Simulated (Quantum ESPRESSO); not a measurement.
# Te2Pt (Moncheite): phonons by level of theory

Wanted: the same phonon run on Te2Pt (Moncheite) at several levels.

Method: DFT LDA, scalar-relativistic, plane waves, GBRV ultrasoft pseudopotentials, in Quantum ESPRESSO 7.5.

Experimental background.

“Transport properties of semimetallic transition metal dichalcogenides” (2018, arxiv:1807.08227) reports for PtTe2, trigonal 1T, by single-crystal X-ray diffraction (small single crystal): lattice constant a 4.0257 Å [measurement temperature not stated]; lattice constant c 5.2235 Å [measurement temperature not stated].

For PtTe2, 1T CdI2-type trigonal (self-flux grown single crystal), “Lorentz-violating type-II Dirac fermions in transition metal dichalcogenide PtTe2” (2017, pmc:5557853) gives, by Raman spectroscopy: Raman mode (Eg) about 110 cm⁻¹ [measurement temperature not stated]; Raman mode (A1g) about 157 cm⁻¹ [measurement temperature not stated].

The database entry behind the starting cell differs from later determinations by our own check (about 0.4 % short, ideal inner coordinate), so it need not match the best structure at ambient conditions.

### 1. The starting structure

It takes space group P-3m1 (No. 164, trigonal). The conventional cell has a = 4.010 Å, b = 4.010 Å, c = 5.201 Å, α = 90.00°, β = 90.00°, γ = 120.00°. Nearest to Te lie 3 Pt at 2.66 Å. Nearest to Pt lie 6 Te at 2.66 Å. Farther neighbours and most contacts between anions are not listed.

Structure file:

```
CELL_PARAMETERS angstrom
4.01000 0.00000 0.00000
-2.00500 3.47276 0.00000
0.00000 0.00000 5.20100
ATOMIC_POSITIONS crystal
Te 0.33333 0.66667 0.25000
Te 0.66667 0.33333 0.75000
Pt 0.00000 0.00000 0.00000
```

### 2. A probe with smearing

Before anything dear is run, a loose run with smearing shows whether this is a metal and how far the cell is from rest.

probe.in reads:

```
&CONTROL
  calculation = 'scf'
  prefix      = 'x'
  outdir      = './tmp'
  pseudo_dir  = './pseudo'
  tprnfor     = .true.
  tstress     = .true.
  verbosity   = 'high'
/
&SYSTEM
  ibrav       = 4
  celldm(1)   = 7.57780176
  celldm(3)   = 1.29700748
  nat         = 3
  ntyp        = 2
  ecutwfc     = 40.0
  ecutrho     = 240.0
  occupations = 'smearing'
  smearing    = 'gaussian'
  degauss     = 0.01
/
&ELECTRONS
  conv_thr         = 1.0d-07
  mixing_beta      = 0.7
  electron_maxstep = 100
/
ATOMIC_SPECIES
 Te    127.6000  Te.upf
 Pt    195.0840  Pt.upf
ATOMIC_POSITIONS crystal
 Te     0.333333333   0.666666667   0.250000000
 Te     0.666666667   0.333333333   0.750000000
 Pt     0.000000000   0.000000000   0.000000000
K_POINTS automatic
 6 6 4 0 0 0
```

The run is started by

```sh
$ OMP_NUM_THREADS=1 mpirun -n 4 pw.x -nk 4 -in probe.in > probe.out
```

Log:

```text
[banners, grids, parts of the stress and lines that vanish by symmetry left out]
Program PWSCF v.7.5
     bravais-lattice index     =            4
     lattice parameter (alat)  =       7.5778  a.u.
[...]
kinetic-energy cutoff     =      40.0000  Ry
     charge density cutoff     =     240.0000  Ry
     scf convergence threshold =      1.0E-07
[...]
Exchange-correlation=  SLA  PZ   NOGX NOGC
                           (   1   1   0   0   0   0   0)
[...]
12 Sym. Ops., with inversion, found
[...]
(     0          1          0      )
                  (     0          0          1      )
[...]
(  0.0000000  1.0000000  0.0000000 )
                  (  0.0000000  0.0000000  1.0000000 )
[...]
(    -1         -1          0      )
                  (     0          0         -1      )
[...]
(    -1          0          0      )
                  (     0          0          1      )
[...]
( -0.8660254 -0.5000000  0.0000000 )
                  (  0.0000000  0.0000000  1.0000000 )
[...]
number of k points=    24  Gaussian smearing, width (Ry)=  0.0100
[...]
End of self-consistent calculation
[...]
the Fermi energy is    11.0658 ev
!    total energy              =    -263.96384016 Ry
[...]
convergence has been achieved in   9 iterations
[...]
atom    1 type  1   force =    -0.00000000   -0.00000000    0.03373220
     atom    2 type  1   force =     0.00000000    0.00000000   -0.03373220
     atom    3 type  2   force =     0.00000000   -0.00000000    0.00000000
[...]
Total force =     0.047705     Total SCF correction =     0.000216
[...]
total   stress  (Ry/bohr**3)                   (kbar)     P=       31.05
[...]
XML data file, charge density, pseudopotentials, collected wavefunctions

   JOB DONE.
```

The job ended after 3.9 s (4 MPI ranks of Arm Neoverse V2, shared host; 15 s of CPU time).

Numbers from this step:

| Property | Result |
| --- | --- |
| volume per atom | 24.14 Å³ |
| pressure | 3.105 GPa |
| gap on the k-mesh | 0 eV |

No gap opens on this mesh, so smearing is kept; the start stands at 3.1 GPa.

### 3. Relaxing the cell and atoms

The relaxation runs at a cutoff a fifth above that of the response, since stress converges more slowly with the basis than frequencies do. Forces and stress are brought to rest with tight thresholds.

relax.in reads:

```
&CONTROL
  calculation   = 'vc-relax'
  prefix        = 'x'
  outdir        = './tmp'
  pseudo_dir    = './pseudo'
  tprnfor       = .true.
  tstress       = .true.
  forc_conv_thr = 2.0d-05
  etot_conv_thr = 1.0d-07
  nstep         = 40
/
&SYSTEM
  ibrav       = 4
  celldm(1)   = 7.57780176
  celldm(3)   = 1.29700748
  nat         = 3
  ntyp        = 2
  ecutwfc     = 48
  ecutrho     = 288.0
  occupations = 'smearing'
  smearing    = 'mv'
  degauss     = 0.02
/
&ELECTRONS
  conv_thr         = 1.0d-11
  mixing_beta      = 0.7
  electron_maxstep = 100
/
&IONS
/
&CELL
  press_conv_thr = 0.2
/
ATOMIC_SPECIES
 Te    127.6000  Te.upf
 Pt    195.0840  Pt.upf
ATOMIC_POSITIONS crystal
 Te     0.333333333   0.666666667   0.250000000
 Te     0.666666667   0.333333333   0.750000000
 Pt     0.000000000   0.000000000   0.000000000
K_POINTS automatic
 12 12 8 0 0 0
```

The run is started by

```sh
$ OMP_NUM_THREADS=1 mpirun -n 4 pw.x -nk 4 -in relax.in > relax.out
```

Log:

```text
[banners, grids, parts of the stress and lines that vanish by symmetry left out]
[banner, memory and clock lines left out]
Program PWSCF v.7.5

[...]
kinetic-energy cutoff     =      48.0000  Ry
     charge density cutoff     =     288.0000  Ry
     scf convergence threshold =      1.0E-11
[...]
energy convergence thresh.=      1.0E-07
     force convergence thresh. =      2.0E-05
     press convergence thresh. =      2.0E-01
     Exchange-correlation=  SLA  PZ   NOGX NOGC
                           (   1   1   0   0   0   0   0)
[...]
12 Sym. Ops., with inversion, found
[...]
number of k points=   131  Marzari-Vanderbilt smearing, width (Ry)=  0.0200
[...]
End of self-consistent calculation
[...]
the Fermi energy is    11.0695 ev
!    total energy              =    -263.96526159 Ry
[...]
convergence has been achieved in  13 iterations
[...]
atom    1 type  1   force =     0.00000000    0.00000000    0.03262162
     atom    2 type  1   force =     0.00000000    0.00000000   -0.03262162
     atom    3 type  2   force =     0.00000000    0.00000000    0.00000000
     Total force =     0.046134     Total SCF correction =     0.000004
[...]
total   stress  (Ry/bohr**3)                   (kbar)     P=       32.69
[...]
number of bfgs steps    =   0
[...]
CELL_PARAMETERS (alat=  7.57780176)
[...]
ATOMIC_POSITIONS (crystal)
Te               0.3333333330        0.6666666670        0.2533190961
Te               0.6666666670        0.3333333330        0.7466809039
Pt               0.0000000000        0.0000000000        0.0000000000
[...]
New effective cutoffs (rho, wfc):  285.04   47.59
[...]
End of self-consistent calculation
[...]
the Fermi energy is    10.7363 ev
!    total energy              =    -263.96787443 Ry
[...]
convergence has been achieved in   8 iterations
[...]
atom    1 type  1   force =     0.00000000    0.00000000    0.01660014
     atom    2 type  1   force =    -0.00000000   -0.00000000   -0.01660014
     atom    3 type  2   force =    -0.00000000    0.00000000    0.00000000
     Total force =     0.023476     Total SCF correction =     0.000004
[...]
total   stress  (Ry/bohr**3)                   (kbar)     P=        2.59
[...]
number of bfgs steps    =   1
[...]
CELL_PARAMETERS (alat=  7.57780176)
[...]
ATOMIC_POSITIONS (crystal)
Te               0.3333333330        0.6666666670        0.2561132502
[...]
New effective cutoffs (rho, wfc):  284.74   47.57
[...]
End of self-consistent calculation
[...]
the Fermi energy is    10.6476 ev
!    total energy              =    -263.96854574 Ry
[...]
convergence has been achieved in   8 iterations
[...]
atom    1 type  1   force =     0.00000000    0.00000000    0.00872410
     atom    2 type  1   force =    -0.00000000   -0.00000000   -0.00872410
     atom    3 type  2   force =    -0.00000000    0.00000000    0.00000000
     Total force =     0.012338     Total SCF correction =     0.000001
[...]
total   stress  (Ry/bohr**3)                   (kbar)     P=       -8.81
[...]
number of bfgs steps    =   2
[...]
CELL_PARAMETERS (alat=  7.57780176)
[...]
ATOMIC_POSITIONS (crystal)
[...]
New effective cutoffs (rho, wfc):  286.01   47.80
[...]
Total force =     0.001246     Total SCF correction =     0.000001
[...]
total   stress  (Ry/bohr**3)                   (kbar)     P=        1.68
[...]
number of bfgs steps    =   9
[...]
the Fermi energy is    11.1671 ev
!    total energy              =    -263.97012793 Ry
[...]
convergence has been achieved in   7 iterations
[...]
Total force =     0.000339     Total SCF correction =     0.000002
[...]
total   stress  (Ry/bohr**3)                   (kbar)     P=        0.34
[...]
number of bfgs steps    =  10
[...]
the Fermi energy is    11.1633 ev
!    total energy              =    -263.97012902 Ry
[...]
convergence has been achieved in   6 iterations
[...]
Total force =     0.000027     Total SCF correction =     0.000001
[...]
total   stress  (Ry/bohr**3)                   (kbar)     P=        0.01
[...]
number of bfgs steps    =  11
[...]
New effective cutoffs (rho, wfc):  301.14   50.38
[...]
the Fermi energy is    11.1632 ev
!    total energy              =    -263.97012821 Ry
[...]
convergence has been achieved in   6 iterations
[...]
atom    2 type  1   force =    -0.00000000    0.00000000   -0.00000004
     atom    3 type  2   force =    -0.00000000    0.00000000    0.00000000
     Total force =     0.000000     Total SCF correction =     0.000000
[...]
total   stress  (Ry/bohr**3)                   (kbar)     P=       -0.00
[...]
number of bfgs steps    =  12
[...]
resetting bfgs history
[...]
CELL_PARAMETERS (alat=  7.57780176)
[...]
ATOMIC_POSITIONS (crystal)
[...]
New effective cutoffs (rho, wfc):  301.16   50.39
[...]
End of self-consistent calculation
[...]
the Fermi energy is    11.1632 ev
!    total energy              =    -263.97012902 Ry
[...]
convergence has been achieved in   6 iterations
[...]
atom    1 type  1   force =    -0.00000000   -0.00000000    0.00001364
     atom    2 type  1   force =    -0.00000000   -0.00000000   -0.00001364
     atom    3 type  2   force =     0.00000000    0.00000000    0.00000000
     Total force =     0.000019     Total SCF correction =     0.000000
[...]
total   stress  (Ry/bohr**3)                   (kbar)     P=        0.00
[...]
bfgs converged in  14 scf cycles and  12 bfgs steps
[...]
End of BFGS Geometry Optimization
     Final enthalpy           =    -263.9701290198 Ry
     File ./tmp/x.bfgs deleted, as requested
[...]
CELL_PARAMETERS (alat=  7.57780176)
[...]
ATOMIC_POSITIONS (crystal)
[...]
Te               0.6666666670        0.3333333330        0.7337173662
Pt              -0.0000000000       -0.0000000000        0.0000000000
[...]
Final scf calculation at the relaxed structure.
[...]
kinetic-energy cutoff     =      48.0000  Ry
     charge density cutoff     =     288.0000  Ry
     scf convergence threshold =      1.0E-13
[...]
press convergence thresh. =      2.0E-01
     Exchange-correlation=  SLA  PZ   NOGX NOGC
                           (   1   1   0   0   0   0   0)
[...]
12 Sym. Ops., with inversion, found
[...]
number of k points=   131  Marzari-Vanderbilt smearing, width (Ry)=  0.0200
[...]
End of self-consistent calculation
[...]
the Fermi energy is    11.1632 ev
!    total energy              =    -263.97011179 Ry
[...]
convergence has been achieved in  14 iterations
[...]
atom    1 type  1   force =     0.00000000    0.00000000    0.00001555
     atom    2 type  1   force =    -0.00000000    0.00000000   -0.00001555
     atom    3 type  2   force =     0.00000000    0.00000000    0.00000000
     Total force =     0.000022     Total SCF correction =     0.000000
[...]
total   stress  (Ry/bohr**3)                   (kbar)     P=       -0.05
[...]
XML data file, charge density, pseudopotentials, collected wavefunctions
```

It took 5.2 min on 4 MPI ranks.

Step by step:

```tsv
step	energy less that of the first step (eV)	largest force (eV/Å)	pressure (GPa)	volume (Å³)
1	0.0000	0.8387	3.27	72.43
2	-0.0356	0.4268	0.26	73.64
3	-0.0447	0.2243	-0.88	73.90
4	-0.0519	0.0745	-1.33	73.64
5	-0.0599	0.0754	-1.16	72.71
6	-0.0631	0.0895	-0.48	71.93
7	-0.0644	0.0391	0.06	71.56
8	-0.0651	0.0051	0.30	71.43
9	-0.0658	0.0303	0.33	71.38
10	-0.0661	0.0226	0.17	71.41
11	-0.0662	0.0062	0.03	71.45
12	-0.0662	0.0005	0.00	71.46
13	-0.0662	0.0000	0.00	71.46
14	-0.0662	0.0004	0.00	71.46
15	-0.0660	0.0004	-0.01	71.46
```

```tsv
conventional cell, symmetrised	before	after	change
a (Å)	4.010	4.033	+0.6 %
b (Å)	4.010	4.033	+0.6 %
c (Å)	5.201	5.074	-2.4 %
volume (Å³/atom)	24.14	23.82	-1.3 %
```

The atoms that moved most (Å, as changes of fractional coordinates times the final cell):

```tsv
atom	dx	dy	dz	length
Te2	0.000	0.000	-0.083	0.083
Te1	0.000	0.000	0.083	0.083
```

Final coordinates:

```xyz
3
Lattice="4.0328 0.0000 0.0000 -2.0164 3.4925 0.0000 0.0000 0.0000 5.0739" Properties=species:S:1:pos:R:3 pbc="T T T"
Te    0.0000    2.3283    1.3511
Te    2.0164    1.1642    3.7228
Pt    0.0000    0.0000    0.0000
```

The last row of the table of steps is pw.x's closing run on a basis chosen anew for the final cell, so its energy can jump.

This step gave:

```
volume per atom : 23.82 Å³
pressure        : -0.005 GPa
```

The volume changes by -1.3 % from the cell with which this run began.

### 4. Self-consistent run for the response

The response is built on this ground state, so it is converged far tighter than an energy would need. Smearing stays on, as the first look found no gap above 0.3 eV.

scf.in reads:

```
&CONTROL
  calculation = 'scf'
  prefix      = 'x'
  outdir      = './tmp'
  pseudo_dir  = './pseudo'
  tprnfor     = .true.
  tstress     = .true.
/
&SYSTEM
  ibrav       = 4
  celldm(1)   = 7.62089643
  celldm(3)   = 1.25816731
  nat         = 3
  ntyp        = 2
  ecutwfc     = 40.0
  ecutrho     = 240.0
  occupations = 'smearing'
  smearing    = 'mv'
  degauss     = 0.02
/
&ELECTRONS
  conv_thr         = 1.0d-12
  mixing_beta      = 0.7
  electron_maxstep = 100
/
ATOMIC_SPECIES
 Te    127.6000  Te.upf
 Pt    195.0840  Pt.upf
ATOMIC_POSITIONS crystal
 Te     0.333333333   0.666666667   0.266282634
 Te     0.666666667   0.333333333   0.733717366
 Pt     0.000000000   0.000000000   0.000000000
K_POINTS automatic
 12 12 8 0 0 0
```

The run is started by

```sh
$ OMP_NUM_THREADS=1 mpirun -n 4 pw.x -nk 4 -in scf.in > scf.out
```

Log:

```text
[banners, grids, parts of the stress and lines that vanish by symmetry left out]
[banner, memory and clock lines left out]
Program PWSCF v.7.5

[...]
kinetic-energy cutoff     =      40.0000  Ry
     charge density cutoff     =     240.0000  Ry
     scf convergence threshold =      1.0E-12
[...]
Exchange-correlation=  SLA  PZ   NOGX NOGC
                           (   1   1   0   0   0   0   0)
[...]
12 Sym. Ops., with inversion, found
[...]
number of k points=   131  Marzari-Vanderbilt smearing, width (Ry)=  0.0200
[...]
End of self-consistent calculation
[...]
the Fermi energy is    11.1632 ev
!    total energy              =    -263.96870616 Ry
[...]
convergence has been achieved in  15 iterations
[...]
atom    1 type  1   force =     0.00000000    0.00000000    0.00009176
     atom    2 type  1   force =     0.00000000    0.00000000   -0.00009176
     atom    3 type  2   force =     0.00000000   -0.00000000    0.00000000
     Total force =     0.000130     Total SCF correction =     0.000000
[...]
total   stress  (Ry/bohr**3)                   (kbar)     P=       -1.61
[...]
XML data file, charge density, pseudopotentials, collected wavefunctions
```

The job ended after 22 s (4 MPI ranks).

Numbers from this step:

| Property | Result |
| --- | --- |
| pressure | -0.161 GPa |

The cell stands at -0.16 GPa, close enough for phonons.

[end of part 1 of 4]

[Host names and launcher messages were left out of these logs when they were recorded.]

[Logs are printed without paths, hosts, clocks, repeated set-up lines and the standing remarks that a program may print on its own settings, such as how far it seeks lower states.]

[Hosts, paths, dates, database ids (printed as entryN), source tags and the programs' standing remarks are cut or masked in the printed files.]
